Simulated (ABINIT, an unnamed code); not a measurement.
# PbI2 (P-3m1): changed settings of a GW run in ABINIT

A base run on PbI2 (P-3m1), then changed inputs.

Main program and level: ABINIT 10.8.3; PBE and many-body steps on it, plane waves.

## 1. Set-up

It takes space group P-3m1 (No. 164, trigonal). The conventional cell has a = 4.555 Å, b = 4.555 Å, c = 6.977 Å, α = 90.00°, β = 90.00°, γ = 120.00°. Nearest to Pb lie 6 I at 3.21 Å. Nearest to I lie 3 Pb at 3.21 Å. Farther neighbours and most contacts between anions are not listed.

The cell and positions come from the Crystallography Open Database and are kept as given unless a step says otherwise. Spin-orbit coupling is left out unless a step names it.

## 2. Screening, 3×3×2 mesh, 119 bands, screening to 114.3 eV

This step: ABINIT 10.8.3; RPA screening on PBE, plane waves, norm-conserving pseudopotentials.

The RPA dielectric matrix is built and inverted for each q.

The input, run.abi:

```
acell 3*1.0 Angstrom
rprim 
  4.554999999978 0.000000000005 0.000000000000
  -2.277499999993 3.944745714217 0.000000000000
  0.000000000000 0.000000000000 6.977000000000
ntypat 2
znucl 82 53
natom 3
typat 1 2 2
xred 
  0.000000000000 0.000000000000 0.000000000000
  0.333333333333 0.666666666667 0.265000000000
  0.666666666667 0.333333333333 0.735000000000
pp_dirpath "pseudos"
pseudos "Pb.upf, I.upf"
ecut 34
ngkpt 3 3 2
nshiftk 1
shiftk 0 0 0
kptopt 1
chksymbreak 0
istwfk *1
occopt 1
irdwfk 1
optdriver 3
nband 119
ecuteps 4.2
inclvkb 2
awtr 1
symchi 1
indata_prefix "in"
outdata_prefix "out"
tmpdata_prefix "tmp"
```

Run with:

```bash
OMP_NUM_THREADS=1 mpirun -n 4 abinit run.abi > log
```

Output:

```text
.Version 10.8.3 of ABINIT. v10.8.2 released Aug 2026.

 Symmetries : space group P-3 m 1 (#164); Bravais hP (primitive hexag.)
[... echo of the input left out ...]
== DATASET  1 ==================================================================
-   mpi_nproc: 4, omp_nthreads: 1 (-1 if OMP is not activated)

--- !DatasetInfo
iteration_state: {dtset: 1, }
dimensions: {natom: 3, nkpt: 6, mband: 119, nsppol: 1, nspinor: 1, nspden: 1, mpw: 8051, }
cutoff_energies: {ecut:  34.0, pawecutdg:  -1.0, }
electrons: {nelect:   7.20000000E+01, charge:   0.00000000E+00, occopt:   1.00000000E+00, tsmear:   1.00000000E-02, }

 SCREENING: Calculation of the susceptibility and dielectric matrices

 Based on a program developped by R.W. Godby, V. Olevano, G. Onida, and L. Reining.
 Incorporated in ABINIT by V. Olevano, G.-M. Rignanese, and M. Torrent.
.Using double precision arithmetic ; gwpc =  8

[... cell and pseudopotentials left out ...]
--------------------------------------------------------------------------------

 ==== K-mesh for the wavefunctions ====
 Number of points in the irreducible wedge :     6
[... list of points left out ...]
 Together with 12 symmetry operations and time-reversal symmetry
 yields    18 points in the full Brillouin Zone.

 ==== Q-mesh for the screening function ====
 Number of points in the irreducible wedge :     6
[... list of points left out ...]
 Together with 12 symmetry operations and time-reversal symmetry
 yields    18 points in the full Brillouin Zone.

 setmesh: FFT mesh size selected  =    27x   27x   48
          total number of points  =        34992

 vcoul_init : cutoff-mode = AUXILIARY_FUNCTION
 q-points for optical limit:   1
     1)      0.000010    0.000020    0.000030

- screening: taking advantage of time-reversal symmetry
- Maximum band index for partially occupied states nbvw = 36
- Remaining bands to be divided among processors   nbcw = 83
- Number of bands treated by each node ~20

 Number of electrons calculated from density =   72.0000; Expected =   72.0000
 average of density, n =  0.085106
 r_s =    1.4103
 omega_plasma =   28.1407 [eV]

 calculating chi0 at frequencies [eV] :
  1    0.000000E+00    0.000000E+00
  2    0.000000E+00    2.814074E+01

--------------------------------------------------------------------------------
  q-point number  1        q = ( 0.000000, 0.000000, 0.000000) [r.l.u.]
--------------------------------------------------------------------------------
[... chi0 elements left out ...]
 For q-point:  0.000010 0.000020 0.000030
  dielectric constant =   6.0763
  dielectric constant without local fields =   7.5288

  Average fulfillment of the sum rule on Im[epsilon] for q-point    1 :     48.85  [%]
[... wings left out ...]
  q-point number  2        q = ( 0.333333, 0.000000, 0.000000) [r.l.u.]
--------------------------------------------------------------------------------
[... chi0 elements left out ...]
  Average fulfillment of the sum rule on Im[epsilon] for q-point    2 :     54.31  [%]

 [... 4 further q-points ...]
```

The job ended after 65 s (4 MPI ranks of Intel Xeon 6975P-C (Granite Rapids), shared host; peak memory 1.4 GiB; 4.3 min of CPU time).

This step gave:

```
ε∞ with local fields, on this mesh, along the program's q direction : 6.076
the same without local fields                                       : 7.529
plasma frequency                                                    : 28.14 eV
plane waves in the screening matrix                                 : 313
```

Local fields lower ε∞ by 19 %. On a Γ-centred mesh this coarse the value itself is usually too large, while a short band sum pulls it down.

## 3. Base

The self-energy is evaluated for the states that the input lists, and the levels follow from it, in one-shot runs by the linearised quasiparticle equation.

This step: G0W0 on PBE, plane waves, norm-conserving pseudopotentials.

Changes to run.abi since step 2:

```diff
@@ -24,8 +24,17 @@
 irdwfk 1
-optdriver 3
+optdriver 4
 nband 119
+gwcalctyp 0
+ecutsigx 34
+symsigma 1
+nkptgw 2
+kptgw 
+  0.0000000000 0.0000000000 0.5000000000
+  0.0000000000 0.0000000000 0.0000000000
+bdgw 
+  34 39
+  34 39
 ecuteps 4.2
-inclvkb 2
-awtr 1
-symchi 1
+irdscr 1
+ppmodel 1
 indata_prefix "in"
```

Output:

```text
.Version 10.8.3 of ABINIT. v10.8.2 released Aug 2026.

 Symmetries : space group P-3 m 1 (#164); Bravais hP (primitive hexag.)
[... echo of the input left out ...]
== DATASET  1 ==================================================================
-   mpi_nproc: 4, omp_nthreads: 1 (-1 if OMP is not activated)

--- !DatasetInfo
iteration_state: {dtset: 1, }
dimensions: {natom: 3, nkpt: 6, mband: 119, nsppol: 1, nspinor: 1, nspden: 1, mpw: 8051, }
cutoff_energies: {ecut:  34.0, pawecutdg:  -1.0, }
electrons: {nelect:   7.20000000E+01, charge:   0.00000000E+00, occopt:   1.00000000E+00, tsmear:   1.00000000E-02, }

 SIGMA: Calculation of the GW corrections

 Based on a program developped by R.W. Godby, V. Olevano, G. Onida, and L. Reining.
 Incorporated in ABINIT by V. Olevano, G.-M. Rignanese, and M. Torrent.
.Using double precision arithmetic ; gwpc =  8

[... cell and pseudopotentials left out ...]
--------------------------------------------------------------------------------

 ==== K-mesh for the wavefunctions ====
 Number of points in the irreducible wedge :     6
[... list of points left out ...]
 Together with 12 symmetry operations and time-reversal symmetry
 yields    18 points in the full Brillouin Zone.

 ==== Q-mesh for screening function ====
 Number of points in the irreducible wedge :     6
[... list of points left out ...]
 Together with 12 symmetry operations and time-reversal symmetry
 yields    18 points in the full Brillouin Zone.

 vcoul_init : cutoff-mode = AUXILIARY_FUNCTION
 q-points for optical limit:   1
     1)      0.000010    0.000020    0.000030
 setmesh: FFT mesh size selected  =    40x   40x   72
          total number of points  =       115200

 Number of electrons calculated from density =   72.0000; Expected =   72.0000
 average of density, n =  0.085106
 r_s =    1.4103
 omega_plasma =   28.1407 [eV]

 === KS Band Gaps ===
  >>>> For spin  1
   Minimum direct gap =   2.2328 [eV], located at k-point      :   0.0000  0.0000  0.5000
   Fundamental gap    =   2.2328 [eV], Top of valence bands at :   0.0000  0.0000  0.5000
                                       Bottom of conduction at :   0.0000  0.0000  0.5000
 SIGMA fundamental parameters:
 PLASMON POLE MODEL  1
 number of plane-waves for SigmaX                 8051
 number of plane-waves for SigmaC and W            313
 number of plane-waves for wavefunctions          8051
 number of bands                                   119
 number of independent spin polarizations            1
 number of spinorial components                      1
 number of k-points in IBZ                           6
 number of q-points in IBZ                           6
 number of symmetry operations                      12
 number of k-points in BZ                           18
 number of q-points in BZ                           18
 number of frequencies for dSigma/dE                 9
 frequency step for dSigma/dE [eV]                0.25
 number of omega for Sigma on real axis              0
 max omega for Sigma on real axis  [eV]           0.00
 zcut for avoiding poles [eV]                     0.10

 EPSILON^-1 parameters (SCR file):
 dimension of the eps^-1 matrix on file            313
 dimension of the eps^-1 matrix used               313
 number of plane-waves for wavefunctions          8051
 number of bands                                   119
 number of q-points in IBZ                           6
 number of frequencies                               2
 number of real frequencies                          1
 number of imag frequencies                          1

 matrix elements of self-energy operator (all in [eV])

 Perturbative Calculation

--- !SelfEnergy_ee
iteration_state: {dtset: 1, }
kpoint     : [   0.000,    0.000,    0.500, ]
spin       : 1
KS_gap     :    2.233
QP_gap     :    2.990
Delta_QP_KS:    0.757
data: !SigmaeeData |
     Band     E0 <VxcDFT>   SigX SigC(E0)      Z dSigC/dE  Sig(E)    E-E0       E
       34   3.210 -13.620 -16.287   2.190   0.798  -0.253 -14.000  -0.380   2.830
       35   3.210 -13.620 -16.287   2.190   0.798  -0.253 -14.000  -0.380   2.830
       36   3.967 -13.940 -15.801   1.632   0.805  -0.242 -14.124  -0.184   3.783
       37   6.200  -9.975  -6.274  -3.008   0.827  -0.210  -9.402   0.573   6.773
       38   7.162 -10.947  -7.105  -2.925   0.821  -0.219 -10.195   0.752   7.914
       39   7.162 -10.947  -7.105  -2.925   0.821  -0.219 -10.195   0.752   7.914

--- !SelfEnergy_ee
iteration_state: {dtset: 1, }
kpoint     : [   0.000,    0.000,    0.000, ]
spin       : 1
KS_gap     :    3.191
QP_gap     :    4.107
Delta_QP_KS:    0.916
data: !SigmaeeData |
     Band     E0 <VxcDFT>   SigX SigC(E0)      Z dSigC/dE  Sig(E)    E-E0       E
[...]
37   6.446 -10.164  -6.464  -2.971   0.824  -0.214  -9.563   0.601   7.046
       38   7.345 -11.219  -7.298  -2.957   0.819  -0.221 -10.430   0.789   8.134
       39   7.345 -11.219  -7.298  -2.957   0.819  -0.221 -10.430   0.789   8.134

== END DATASET(S) ==============================================================
================================================================================

 -outvars: echo values of variables after computation  --------
           etotal      0.0000000000E+00
            nband         119
             nkpt           6
          spgroup         164
 [... the other variables as echoed above ...]

 Calculation completed.
```

Wall time 12 s (4 MPI ranks); peak memory 1.2 GiB; 48 s of CPU time.

This step gave:

```yaml
g0w0_gap_on_the_points_computed: 2.990 eV
starting_gap_on_the_mesh: 2.233 eV
k_of_the_valence_top: 0, 0, 0.5
k_of_the_conduction_bottom: 0, 0, 0.5
z_at_the_valence_top: 0.805
z_at_the_conduction_bottom: 0.827
least_direct_g0w0_gap_on_the_computed_points: 2.990 eV
```

The gap on the mesh goes from 2.23 eV to 2.99 eV, a correction of +0.76 eV.

## 4. Point off the mesh

Changes to run.abi since step 3:

```diff
@@ -29,9 +29,7 @@
 symsigma 1
-nkptgw 2
+nkptgw 1
 kptgw 
-  0.0000000000 0.0000000000 0.5000000000
-  0.0000000000 0.0000000000 0.0000000000
+  0.137 0.291 0
 bdgw 
-  34 39
-  34 39
+  36 37
 ecuteps 4.2
```

Output:

```text
.Version 10.8.3 of ABINIT. v10.8.2 released Aug 2026.

 Symmetries : space group P-3 m 1 (#164); Bravais hP (primitive hexag.)
================================================================================
 Values of the parameters that define the memory need of the present run
     intxc =       0    ionmov =       0      iscf =       7    lmnmax =       8
     lnmax =       8     mgfft =      72  mpssoang =       4    mqgrid =    3461
     natom =       3  nloc_mem =       1    nspden =       1   nspinor =       1
    nsppol =       1      nsym =      12    n1xccc =    2501    ntypat =       2
    occopt =       1   xclevel =       2
-    mband =         119        mffmem =           1         mkmem =           2
       mpw =        8051          nfft =      165888          nkpt =           6
================================================================================
  Rough estimation (10% accuracy) of disk space for files :
================================================================================

--------------------------------------------------------------------------------
------------- Echo of variables that govern the present computation ------------
--------------------------------------------------------------------------------
 -outvars: echo values of preprocessed input variables --------
            acell      1.8897261259E+00  1.8897261259E+00  1.8897261259E+00 Bohr

             bdgw          36      37
      chksymbreak           0
             ecut      3.40000000E+01 Hartree
          ecuteps      4.20000000E+00 Hartree
         ecutsigx      3.40000000E+01 Hartree
          ecutwfn      3.40000000E+01 Hartree
-          fftalg         312
           irdscr           1
           irdwfk           1

              ixc     -101130
[...]
- 82.00000  22.00000  220131                  znucl, zion, pspdat
12 -101130 3 -1 1692                          pspcod,pspxc,lmax,lloc,mmax
     nproj     2     2     2     1
  pspatm : epsatm=   27.21822286
         --- l  ekb(1:nproj) -->
[...]
3    9.337611
 pspatm: atomic psp has been read  and splines computed

- I Generated using ONCVPSP code by D. R. Hamann
- 53.00000  25.00000  220131                  znucl, zion, pspdat
12 -101130 3 -1 1188                          pspcod,pspxc,lmax,lloc,mmax
     nproj     2     2     2     2
  pspatm : epsatm=   25.72445091
         --- l  ekb(1:nproj) -->
[...]
2   -2.777111   -0.780526
             3  -10.395300   -4.614706
 pspatm: atomic psp has been read  and splines computed

   5.66403298E+03                                ecore*ucvol(ha*bohr**3)
--------------------------------------------------------------------------------

 ==== K-mesh for the wavefunctions ====
 Number of points in the irreducible wedge :     6
 Reduced coordinates and weights :

     1)     0.00000000E+00  0.00000000E+00  0.00000000E+00       0.05556
     2)     3.33333333E-01  0.00000000E+00  0.00000000E+00       0.33333
     3)     3.33333333E-01  3.33333333E-01  0.00000000E+00       0.11111
     4)     0.00000000E+00  0.00000000E+00  5.00000000E-01       0.05556
     5)     3.33333333E-01  0.00000000E+00  5.00000000E-01       0.33333
     6)     3.33333333E-01  3.33333333E-01  5.00000000E-01       0.11111

 Together with 12 symmetry operations and time-reversal symmetry
 yields    18 points in the full Brillouin Zone.

--- !ERROR
message: |
    k-point [ 1.3700E-01,  2.9100E-01,  0.0000E+00]  not in the list of k points treated in the preparatory SCF run.
     Change kptgw, or shiftk of previous run.

--- !ERROR
message: |
    k-point [ 1.3700E-01,  2.9100E-01,  0.0000E+00]  not in the list of k points treated in the preparatory SCF run.
     Change kptgw, or shiftk of previous run.

--- from the log ---
k-point [ 1.3700E-01,  2.9100E-01,  0.0000E+00]  not in the list of k points treated in the preparatory SCF run.
     Change kptgw, or shiftk of previous run.
```

The job ended after 2 s (4 MPI ranks; peak memory 0.06 GiB).

The run stopped with an error after 2 s.

The program's words: k-point [ 1.3700E-01,  2.9100E-01,  0.0000E+00]  not in the list of k points treated in the preparatory SCF run. Change kptgw, or shiftk of previous run.

The fault put into this input: point off the mesh.

## 5. The runs together

Times are wall times on 4 MPI ranks of Intel Xeon 6975P-C (Granite Rapids), shared host, good to a factor of about two. A run's time includes the screening step that it read.

```csv
run,mesh,bands,screening cutoff (eV),DFT gap (eV),gap on the mesh (eV),direct (eV),ε∞ used,time
base,3×3×2,119,114.3,2.233,2.990,2.990,6.08,77 s
```

## 6. Outcome

* base: 2.990 eV
* known limits: not at the basis limit; no spin-orbit coupling; coarse k mesh

Bands and cutoff are finite, so the gap is not at the basis limit. The miss can reach some tenths of an eV and take either sign; the mesh is an error of its own. In the G0W0 run levels were corrected at 2 k points alone, so a gap called «on the mesh» is the least over those, and an edge elsewhere would be missed. The 3×3×2 mesh is coarse for this cell, which bears on the long-range parts of exchange and screening. Where an edge is built on 6p states of lead, bismuth or thallium, scalar-relativistic gaps usually stand too wide, by a few tenths to over one eV. The many-body steps are scalar-relativistic: spin-orbit coupling is not in them.

[Paths, hosts, dates, memory and timing lines, banners, echoed tables and standing remarks are left out of the program output.]

[Logs are printed without paths, hosts, clocks, repeated set-up lines and the standing remarks that a program may print on its own settings, such as how far it seeks lower states.]

[Runs of the session that timed out or met a known fault of the program may be left out.]

[Hosts, paths, dates, database ids (printed as entryN), source tags and the programs' standing remarks are cut or masked in the printed files.]

[G0W0 gaps are taken among the corrected bands and points alone; a level outside them can change the order at an edge.]

[Where the unnamed code stands beside ABINIT at settings called matched, ABINIT's density can come from a denser mesh and the files from another edition; pairs whose starting gaps differed by over 0.03 eV were left out, so agreement reads better than it is.]
